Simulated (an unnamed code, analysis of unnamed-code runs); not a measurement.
## V_S (site 2) in Li9S3N (Pm-3m), charge +1

Wanted: the geometry of V_S (site 2) at charge +1 in Li9S3N (Pm-3m), and the states that it brings. We take a cell of 52 host atoms with 1 S taken out.

Method: plane-wave PAW DFT, PBEsol; relaxation and single points of a defect supercell at fixed charge in a uniform background, in the unnamed code.

### 1. Starting point

The cell holds 51 atoms: 36 Li, 11 S and 4 N. Its edges and angles: a = 9.448 Å, b = 9.448 Å, c = 9.448 Å, α = 109.5°, β = 109.5°, γ = 109.5°. It derives from Li9S3N (space group Pm-3m). Nearest the centre at fractional (0.250, 0.250, 0.500): Li9 at 2.48 Å, Li24 at 2.48 Å, Li15 at 2.48 Å, Li1 at 2.48 Å, Li18 at 2.48 Å, Li29 at 2.48 Å, Li5 at 2.48 Å, Li33 at 2.48 Å. The cell carries charge +1.

Known beforehand: the electronic dielectric constant, 4.54, and the static one, 11.18, from a response run on this crystal (DFPT, PBEsol) at that run's own cell.

The cell's shortest repeat is 9.4 Å.

The total moment is held at 1 μB.

### 2. Geometry, PBEsol

Random displacements of about 0.03 Å break the site symmetry at the start, so that the relaxation can reach a distorted minimum if there is one. Forces are taken at the zone centre alone. The cell holds 1 electron fewer than the neutral one, with a uniform background that keeps it neutral on the whole. The electron count is odd, so at least one spin is unpaired; this run locks the moment at 1 μB.

qp1_M1.relax_smeared/input.yaml reads:

```yaml
crystal:
  lattice:
    - [-5.45472802, 5.45472802, 5.45472802]
    - [5.45472802, -5.45472802, 5.45472802]
    - [5.45472802, 5.45472802, -5.45472802]
  atoms:
    - { symbol: Li, position: [0.0, 0.28303726, 0.5] }
    - { symbol: Li, position: [0.0, 0.78303726, 0.0] }
    - { symbol: Li, position: [0.5, 0.28303726, 0.0] }
    - { symbol: Li, position: [0.5, 0.78303726, 0.5] }
    - { symbol: Li, position: [0.21696274, 0.21696274, 0.21696274] }
    - { symbol: Li, position: [0.21696274, 0.71696274, 0.71696274] }
    - { symbol: Li, position: [0.71696274, 0.21696274, 0.71696274] }
    - { symbol: Li, position: [0.71696274, 0.71696274, 0.21696274] }
    - { symbol: Li, position: [0.28303726, 0.28303726, 0.78303726] }
    - { symbol: Li, position: [0.28303726, 0.78303726, 0.28303726] }
    - { symbol: Li, position: [0.78303726, 0.28303726, 0.28303726] }
    - { symbol: Li, position: [0.78303726, 0.78303726, 0.78303726] }
    - { symbol: Li, position: [0.0, 0.21696274, 0.0] }
    - { symbol: Li, position: [0.0, 0.71696274, 0.5] }
    - { symbol: Li, position: [0.5, 0.21696274, 0.5] }
    - { symbol: Li, position: [0.5, 0.71696274, 0.0] }
    - { symbol: Li, position: [0.21696274, 0.0, 0.0] }
    - { symbol: Li, position: [0.21696274, 0.5, 0.5] }
    - { symbol: Li, position: [0.71696274, 0.0, 0.5] }
    - { symbol: Li, position: [0.71696274, 0.5, 0.0] }
    - { symbol: Li, position: [0.0, 0.0, 0.78303726] }
    - { symbol: Li, position: [0.0, 0.5, 0.28303726] }
    - { symbol: Li, position: [0.5, 0.0, 0.28303726] }
    - { symbol: Li, position: [0.5, 0.5, 0.78303726] }
    - { symbol: Li, position: [0.0, 0.0, 0.5] }
    - { symbol: Li, position: [0.0, 0.5, 0.0] }
    - { symbol: Li, position: [0.5, 0.0, 0.0] }
    - { symbol: Li, position: [0.5, 0.5, 0.5] }
    - { symbol: Li, position: [0.28303726, 0.0, 0.5] }
    - { symbol: Li, position: [0.28303726, 0.5, 0.0] }
    - { symbol: Li, position: [0.78303726, 0.0, 0.0] }
    - { symbol: Li, position: [0.78303726, 0.5, 0.5] }
    - { symbol: Li, position: [0.0, 0.0, 0.21696274] }
    - { symbol: Li, position: [0.0, 0.5, 0.71696274] }
    - { symbol: Li, position: [0.5, 0.0, 0.71696274] }
    - { symbol: Li, position: [0.5, 0.5, 0.21696274] }
    - { symbol: S, position: [0.25, 0.25, 0.5] }
    - { symbol: S, position: [0.25, 0.75, 0.0] }
    - { symbol: S, position: [0.75, 0.25, 0.0] }
    - { symbol: S, position: [0.75, 0.75, 0.5] }
    - { symbol: S, position: [0.0, 0.25, 0.75] }
    - { symbol: S, position: [0.0, 0.75, 0.25] }
    - { symbol: S, position: [0.5, 0.25, 0.25] }
    - { symbol: S, position: [0.5, 0.75, 0.75] }
    - { symbol: S, position: [0.25, 0.0, 0.75] }
    - { symbol: S, position: [0.25, 0.5, 0.25] }
    - { symbol: S, position: [0.75, 0.0, 0.25] }
    - { symbol: S, position: [0.75, 0.5, 0.75] }
    - { symbol: "N", position: [0.0, 0.0, 0.0] }
    - { symbol: "N", position: [0.0, 0.5, 0.5] }
    - { symbol: "N", position: [0.5, 0.0, 0.5] }
    - { symbol: "N", position: [0.5, 0.5, 0.0] }
  supercell: [1, 1, 1]
  defects: [{ vacancy: 36 }]
total_charge: 1
basis:
  ecutwfc: 420
  xc_grid: 2
hamiltonian:
  xc: pbesol
kpoints:
  mp_grid: { grid: [1, 1, 1] }
magnetization:
  spin_polarized: true
  initial_magnetization: 1
  spin_locking: { lock_magnetization: hard }
scf:
  occupations: { method: fermi_dirac, width: 0.01 }
  max_iter: 80
output:
  forces: true
  charged_corrections: { epsilon: 4.54, static_epsilon: 11.18 }
relax:
  f_tol: 0.01
  max_steps: 80
  random_displacement: { amplitude: 0.03, seed: 7 }
checkpoint:
  write: "../qp1_M1.relax_smeared.run"
  compress: false
  write_wavefunctions: true
  write_every: 100000
```

On the command line:

```sh
dft run input.yaml --threads 4 --pin off --max-ram 7536MiB --backend cpu --events-out ev --progress --plain --runs-dir out
```

Numbers of over 12 decimals in the logs are rounded to 6 here.

What it wrote:

```text
[... repeated set-up lines and file paths are left out, and long positions are rounded to six places ...]
Engine: dft, x86_64-unknown-linux-gnu
Pseudopotentials: kind: paw
Pseudopotential: Li, paw, valence charge 3, recommended cutoff 420 eV (normal), Li.paw
Pseudopotential: S, paw, valence charge 6, recommended cutoff 420 eV (normal), S.paw
Pseudopotential: N, paw, valence charge 5, recommended cutoff 420 eV (normal), N.paw
Functional definition: PBEsol
  exchange = pbesol_x
  correlation = pbesol_c
Crystal: 51 atoms, lattice volume = 649.201 Å³
Basis set: ecut = 420 eV, 12695 PW (Γ), exchange–correlation on 128×128×128 points (8 copies of the dense FFT grid, shifted against one another)
Bands: 148, of which v1, the nominal top of the filled ones, is band 97 counted from 1 (96 counted from 0)
Symmetry: 1 space group operations
k-points: 1
Non-local potential: Li, projectors of the file, l = 0: 3, l = 1: 2, l = 2: 1
Non-local potential: S, projectors of the file, l = 0: 2, l = 1: 2, l = 2: 2
Non-local potential: N, projectors of the file, l = 0: 2, l = 1: 2, l = 2: 1
PAW form: soft (Blöchl's): semilocal exchange-correlation on the pseudo side does not see the compensation charge
PAW frozen core: S, regenerated for the run's functional, and the local potential with it (the file was generated under x = pbe(κ = 0.804, μ = 0.219515), c = pbe(β = 0.066725))
PAW frozen core: N, regenerated for the run's functional, and the local potential with it (the file was generated under x = pbe(κ = 0.804, μ = 0.219515), c = pbe(β = 0.066725))
PAW one-centre angular grid: Li, 110 points (default); XC on 64 Gauss nodes
PAW one-centre angular grid: S, 110 points (default); XC on 64 Gauss nodes
PAW one-centre angular grid: N, 110 points (default); XC on 64 Gauss nodes
Initial density: superposition of atomic densities (chi_scale 0.1, normalization cell, long waves kept (reshape's long-wave potential 0.18 eV rms))
Starting moments: Σ|m| = 1 μB on 51 of 51 sites
Initial wavefunctions: pseudopotential atomic-orbital guess
Functional: x = pbesol(κ = 0.804, μ = 0.123457), c = pbesol(β = 0.046)
SCF iter   1: F=—  HF=-18617.959475 eV  |F-HF|=—  |Δ(HF+E_count)|=         —  Δρ=2.35e-2 (↑2.08e-2 ↓2.35e-2)  dr2=2.76e1  dr2_m=4.72e-2  M=1.000 μB ∫|m|=1.003 μB  β_m=0.30  ethr=3.10e-3  ⟨swp⟩=7.0  Hψ=1424  notcnv=0  defer=44
preconditioner: auto → Resta (q_TF=auto, 2.229 Å⁻¹)  ε∞=3.3  [insulator: Δε(μ)=1.181 eV  Ē_g=10.480 eV  σ=0.010 eV  W_gap=1.00  n_scr=134 (ndim 8)  ℏωp=16.0 eV  f_vac=0.000  D(μ)=0.00/eV (n_scr^D=0)  ε∞_Penn≈3.3]
spin=Collinear: Resta preconditioning applied to the charge; magnetization (m = ρ↑ − ρ↓) channel mixes plain (no charge-response kernel on spin).
SCF iter   2: F=—  HF=-18612.534956 eV  |F-HF|=—  |Δ(HF+E_count)|=    5.42e0  Δρ=1.40e-2 (↑1.19e-2 ↓1.40e-2)  dr2=8.16e0  dr2_m=2.63e-2  M=1.000 μB ∫|m|=1.009 μB  β_m=0.43  ethr=3.10e-3  ⟨swp⟩=2.0  Hψ=478  notcnv=0  defer=88
SCF iter   3: F=—  HF=-18610.575579 eV  |F-HF|=—  |Δ(HF+E_count)|=    1.96e0  Δρ=7.22e-3 (↑6.50e-3 ↓7.22e-3)  dr2=1.72e0  dr2_m=5.97e-3  M=1.000 μB ∫|m|=1.037 μB  β_m=0.63  ethr=3.10e-3  ⟨swp⟩=2.0  Hψ=353  notcnv=0  defer=93
SCF iter   4: F=—  HF=-18610.150187 eV  |F-HF|=—  |Δ(HF+E_count)|=   4.25e-1  Δρ=1.12e-3 (↑1.07e-3 ↓1.12e-3)  dr2=3.77e-2  dr2_m=1.58e-4  M=1.000 μB ∫|m|=1.092 μB  β_m=0.75  ethr=8.91e-4  ⟨swp⟩=2.0  Hψ=307  notcnv=0  defer=93
SCF iter   5: F=—  HF=-18610.160579 eV  |F-HF|=—  |Δ(HF+E_count)|=   1.04e-2  Δρ=5.32e-4 (↑5.27e-4 ↓5.32e-4)  dr2=9.00e-3  dr2_m=1.32e-5  M=1.000 μB ∫|m|=1.101 μB  β_m=0.77  ethr=1.95e-5  ⟨swp⟩=3.0  Hψ=453  notcnv=0  defer=93
SCF iter   6: F=—  HF=-18610.161360 eV  |F-HF|=—  |Δ(HF+E_count)|=   7.81e-4  Δρ=3.75e-4 (↑3.75e-4 ↓3.74e-4)  dr2=4.50e-3  dr2_m=1.05e-6  M=1.000 μB ∫|m|=1.101 μB  β_m=0.64  ethr=4.66e-6  ⟨swp⟩=2.0  Hψ=312  notcnv=0  defer=93
SCF iter   7: F=—  HF=-18610.160807 eV  |F-HF|=—  |Δ(HF+E_count)|=   5.53e-4  Δρ=5.68e-5 (↑5.54e-5 ↓5.68e-5)  dr2=1.11e-4  dr2_m=2.05e-7  M=1.000 μB ∫|m|=1.101 μB  β_m=0.82  ethr=2.33e-6  ⟨swp⟩=2.0  Hψ=309  notcnv=0  defer=93
SCF iter   8: F=—  HF=-18610.161166 eV  |F-HF|=—  |Δ(HF+E_count)|=   3.59e-4  Δρ=2.43e-5 (↑2.43e-5 ↓2.36e-5)  dr2=3.07e-5  dr2_m=1.27e-8  M=1.000 μB ∫|m|=1.101 μB  β_m=0.80  ethr=5.75e-8  ⟨swp⟩=2.0  Hψ=302  notcnv=0  defer=93
SCF iter   9: F=—  HF=-18610.161162 eV  |F-HF|=—  |Δ(HF+E_count)|=   3.71e-6  Δρ=9.25e-6 (↑9.25e-6 ↓8.89e-6)  dr2=3.38e-6  dr2_m=3.05e-9  M=1.000 μB ∫|m|=1.101 μB  β_m=0.69  ethr=1.59e-8  ⟨swp⟩=2.0  Hψ=302  notcnv=0  defer=93
SCF iter  10: F=-18610.161162 eV  HF=-18610.161162 eV  |F-HF|=1.15e-7  |Δ(HF+E_count)|=   5.54e-7  Δρ=2.76e-6 (↑2.76e-6 ↓2.67e-6)  dr2=2.35e-7  dr2_m=1.59e-9  M=1.000 μB ∫|m|=1.101 μB  ethr=1.30e-9  ⟨swp⟩=3.0  Hψ=596  notcnv=0
SCF 1 converged in 10 iterations: F = -18610.161162 eV  dr2 = 2.35e-7
  greatest PAW one-centre occupation: 1.000 electrons in one spin orbital (limit 2), on the Li atom at site 15 (counted from 0), in its partial waves of l = 0
relax step   1: F+E_penalty+E_count = -18610.16116170 eV  Δ(F+E_penalty+E_count) = +0.000e0 eV  max|allowed force component| = 6.133e-1 eV/Å  Δτ_max = 0.0000 Å  (10 SCF iters, dr2 threshold 2.50e-6 eV, accepted)
[... the SCF cycles and remarks between the steps are left out from here to the last step ...]
relax step   2: F+E_penalty+E_count = -18610.68152215 eV  Δ(F+E_penalty+E_count) = -5.204e-1 eV  max|allowed force component| = 1.688e-1 eV/Å  Δτ_max = 0.1947 Å  (6 SCF iters, dr2 threshold 2.35e-5 eV, accepted)
relax step   3: F+E_penalty+E_count = -18610.73952730 eV  Δ(F+E_penalty+E_count) = -5.801e-2 eV  max|allowed force component| = 1.479e-2 eV/Å  Δτ_max = 0.0478 Å  (7 SCF iters, dr2 threshold 1.78e-6 eV, accepted)
SCF iter   1: F=—  HF=-18610.739991 eV  |F-HF|=—  |Δ(HF+E_count)|=         —  Δρ=2.24e-4 (↑1.81e-4 ↓2.24e-4)  dr2=1.33e-3  dr2_m=5.73e-6  M=1.000 μB ∫|m|=1.111 μB  β_m=0.30  ethr=9.42e-6  ⟨swp⟩=6.0  Hψ=743  notcnv=0  defer=92
SCF iter   2: F=—  HF=-18610.739890 eV  |F-HF|=—  |Δ(HF+E_count)|=   1.00e-4  Δρ=1.55e-4 (↑1.22e-4 ↓1.55e-4)  dr2=5.35e-4  dr2_m=3.05e-6  M=1.000 μB ∫|m|=1.111 μB  β_m=0.56  ethr=6.89e-7  ⟨swp⟩=1.0  Hψ=342  notcnv=0  defer=92
SCF iter   3: F=—  HF=-18610.739849 eV  |F-HF|=—  |Δ(HF+E_count)|=   4.17e-5  Δρ=4.61e-5 (↑4.04e-5 ↓4.61e-5)  dr2=5.13e-5  dr2_m=1.58e-7  M=1.000 μB ∫|m|=1.111 μB  β_m=0.53  ethr=2.77e-7  ⟨swp⟩=2.0  Hψ=310  notcnv=0  defer=92
SCF iter   4: F=—  HF=-18610.740177 eV  |F-HF|=—  |Δ(HF+E_count)|=   3.29e-4  Δρ=1.44e-5 (↑1.26e-5 ↓1.44e-5)  dr2=5.13e-6  dr2_m=2.46e-8  M=1.000 μB ∫|m|=1.111 μB  β_m=0.64  ethr=2.66e-8  ⟨swp⟩=2.0  Hψ=302  notcnv=0  defer=92
SCF iter   5: F=—  HF=-18610.740177 eV  |F-HF|=—  |Δ(HF+E_count)|=   3.14e-8  Δρ=2.71e-6 (↑2.64e-6 ↓2.71e-6)  dr2=1.91e-7  dr2_m=5.08e-10  M=1.000 μB ∫|m|=1.111 μB  β_m=0.82  ethr=2.66e-9  ⟨swp⟩=2.0  Hψ=344  notcnv=0  defer=92
SCF iter   6: F=-18610.740177 eV  HF=-18610.740177 eV  |F-HF|=7.31e-10  |Δ(HF+E_count)|=   6.76e-8  Δρ=5.87e-7 (↑4.92e-7 ↓5.87e-7)  dr2=9.25e-9  dr2_m=7.54e-11  M=1.000 μB ∫|m|=1.111 μB  ethr=5.18e-11  ⟨swp⟩=3.0  Hψ=686  notcnv=0
SCF 4 converged in 6 iterations: F = -18610.740177 eV  dr2 = 9.25e-9
relax step   4: F+E_penalty+E_count = -18610.74017740 eV  Δ(F+E_penalty+E_count) = -6.501e-4 eV  max|allowed force component| = 2.138e-3 eV/Å  Δτ_max = 0.0125 Å  (6 SCF iters, accepted)
NSCF: frozen V_eff on 1 k-points
the band table was solved once a step of the walk had ended and its energy, with any forces and stress, was formed, with the checks that follow a solve (1407 applications of the Hamiltonian). They found nothing against the state; [...]
SCF converged after 6 iterations
Stability checked in part: among states of this total moment the steps that led to this state did not find it unstable. No probe was made; neither looks for a lower state of another moment (fixed_total_moment; see scf.lower_state_search)
Magnetization: 1.0000 μB (97.0000 up, 96.0000 down)
Absolute magnetization: 1.1109 μB (∫|ρ↑−ρ↓|, with the PAW one-centre terms)
Spin contamination: 0.0046 ħ² per cell (⟨S²⟩ above its minimum at these occupations)
Per-site moments (μB) at R_I (Å): [(0.00866947, 0.830664), (0.000741837, 0.851078), (0.000742304, 0.851163), [... 48 left out ...]
Free energy (F): -18610.740177 eV
Harris-Foulkes:  -18610.740177 eV  (|F-HF|=7.31e-10)
Internal energy: -18610.740177 eV  (E = F + TS)
E sigma→0 (E₀):  -18610.740177 eV
Fermi energy:    4.417003 (↑ 4.941166, ↓ 4.127051) eV
--- Per-component energies (eV) ---
  E_band       = -3011.033364
  E_kinetic    = 2511.886671
  E_local      = -6680.826134  (includes V_loc(G=0)·N_el)
  E_nonlocal   = -697.533295
  E_hartree    = 2095.483340
  E_xc         = -1694.928978
  E_vxc        = -1784.435187  (∫ρ·V_xc dr)
  E_paw        = -7620.980543  (= ΣΔE_a)
  E_vpaw       = -551.091866  (= ΣTr[D̂ρ^β])
  E_aug_tail   = 0.001183  (compensation charges beyond the density's cutoff)
  E_ewald      = -6524.636258
  E_core_change = 0.793838  (= ΣΔE_core)
  E_smearing   = -0.000000  (= −TS)
  E_closure    = -0.000000  (closes the sum)
  E_deformation_potential = 13.686964  (in the stress; not in F)
  Σ components = -18610.740177   (vs F -18610.740177, Δ=0.00e0)
--- Forces (eV/Å), atoms counted from 1 ---
  atom   1  Li    -0.00033523     0.00020807    -0.00029731
  atom   2  Li    -0.00022878    -0.00035382     0.00048905
  [... 2 atoms left out ...]
  atom   5  Li     0.00046270     0.00028565     0.00035042
  [... 3 atoms left out ...]
  atom   9  Li     0.00005161    -0.00004213    -0.00064289
  [... 5 atoms left out ...]
  atom  15  Li     0.00004784    -0.00014451     0.00046844
  [... 2 atoms left out ...]
  atom  18  Li    -0.00016711     0.00015315     0.00048959
  [... 5 atoms left out ...]
  atom  24  Li    -0.00017317    -0.00022857     0.00016444
  atom  25  Li    -0.00007729    -0.00013101    -0.00213330
  [... 2 atoms left out ...]
  atom  28  Li    -0.00004749     0.00037928     0.00213767
  atom  29  Li     0.00012035    -0.00023360    -0.00031940
  [... 3 atoms left out ...]
  atom  33  Li     0.00001272     0.00004849    -0.00059990
  [... 18 atoms left out ...]
  max |Σ_I F_I| component: 4.14e-6 eV/Å
--- Charged-cell corrections in eV (Makov–Payne, q = +1.000 e, ε = 11.180) ---
  F (periodic)     = -18610.740177  (uncorrected; the corrections below are reported, never added to it)
  E_corr1          = +0.214826  (monopole, q²α_M/2εL)
  F Makov-Payne    = -18610.525351  (F + E_corr1; no measured alignment; for a localised charge, not one spread in a band: unchecked)
  no potential alignment in this run, which stands beside a crystal: run the host's input off dft write-host-input, and read the two finished runs by dft place-levels (neither reads a slab, a wire or a sheet, whose cell leaves a vacuum)
--- Band table (eV) ---
  k-point 0 ↑: bands = ["-41.8207", "-41.8207", "-41.7375", "-41.7373", [... 140 left out ...] "10.8911", "11.0693", "11.0947", "11.0994"]
  k-point 0 ↓: bands = ["-41.8159", "-41.8159", "-41.7269", "-41.7267", [... 140 left out ...] "10.9322", "11.1017", "11.1148", "11.2701"]
--- Relaxed structure (4 steps of the walk, 4 accepted, 0 SCFs on fresh bases) ---
  F+E_penalty+E_count = -18610.74017740 eV   max|allowed force component| = 2.138e-3 eV/Å
  atoms:
    - { symbol: Li, position: [-0.012779, 0.281946, 0.499937] }
    - { symbol: Li, position: [0.001299, 0.782197, -0.000470] }
    [... 2 atoms left out ...]
    - { symbol: Li, position: [0.217697, 0.218252, 0.205759] }
    [... 3 atoms left out ...]
    - { symbol: Li, position: [0.281394, 0.281977, 0.793976] }
    [... 5 atoms left out ...]
    - { symbol: Li, position: [0.511760, 0.218262, 0.499942] }
    [... 2 atoms left out ...]
    - { symbol: Li, position: [0.217666, 0.512326, 0.499938] }
    [... 5 atoms left out ...]
    - { symbol: Li, position: [0.511866, 0.512436, 0.794081] }
    - { symbol: Li, position: [-0.019321, -0.018747, 0.499951] }
    [... 2 atoms left out ...]
    - { symbol: Li, position: [0.518333, 0.518957, 0.499881] }
    - { symbol: Li, position: [0.281361, -0.012186, 0.499923] }
    [... 3 atoms left out ...]
    - { symbol: Li, position: [-0.012668, -0.012082, 0.205879] }
    [... 18 atoms left out ...]
```

Run time: 12 s. Hardware: 4 threads of Intel Xeon Platinum 8488C (Sapphire Rapids), shared host; peak memory 0.99 GiB.

Relaxation path:

| step | energy less that of the first step (eV) | largest force component (eV/Å) |
| --- | --- | --- |
| 1 | 0.0000 | 0.6133 |
| 2 | -0.5204 | 0.1688 |
| 3 | -0.5784 | 0.0148 |
| 4 | -0.5790 | 0.0021 |

The atoms that moved most (Å, from the sites as typed, ahead of the random displacement, the mean shift of all atoms taken out):

| atom | dx | dy | dz | length |
| --- | --- | --- | --- | --- |
| Li25 | 0.000 | 0.000 | -0.206 | 0.206 |
| Li28 | 0.000 | -0.001 | 0.206 | 0.206 |
| Li24 | 0.061 | 0.061 | 0.074 | 0.113 |
| Li5 | -0.061 | -0.061 | 0.074 | 0.113 |
| Li1 | 0.061 | -0.061 | -0.074 | 0.113 |
| Li29 | -0.061 | 0.060 | -0.074 | 0.113 |
| Li15 | -0.060 | 0.060 | 0.073 | 0.112 |
| Li18 | 0.060 | -0.060 | 0.073 | 0.112 |

The largest force component ends at 0.0021 eV/Å, within the tolerance of 0.01 eV/Å. The energy fell by 0.58 eV, counted from the randomly displaced start.

The atoms nearest to the centre after the run:

```csv
atom,distance (Å)
Li15,2.589
Li29,2.591
Li24,2.593
Li9,2.593
Li5,2.594
Li33,2.594
Li18,2.596
Li1,2.599
```

(Continued in part 2 of 2.)

[Logs are printed without paths, hosts, clocks, repeated set-up lines and the standing remarks that a program may print on its own settings, such as how far it seeks lower states.]

[Hosts, paths, dates, database ids (printed as entryN), source tags and the programs' standing remarks are cut or masked in the printed files.]

[A defect's name tells the site on which it was built; relaxed atoms can leave that site.]

[For some hosts the program warned that the k-mesh of the response run may be too coarse for force constants and the static dielectric constant; such warnings are not shown here.]
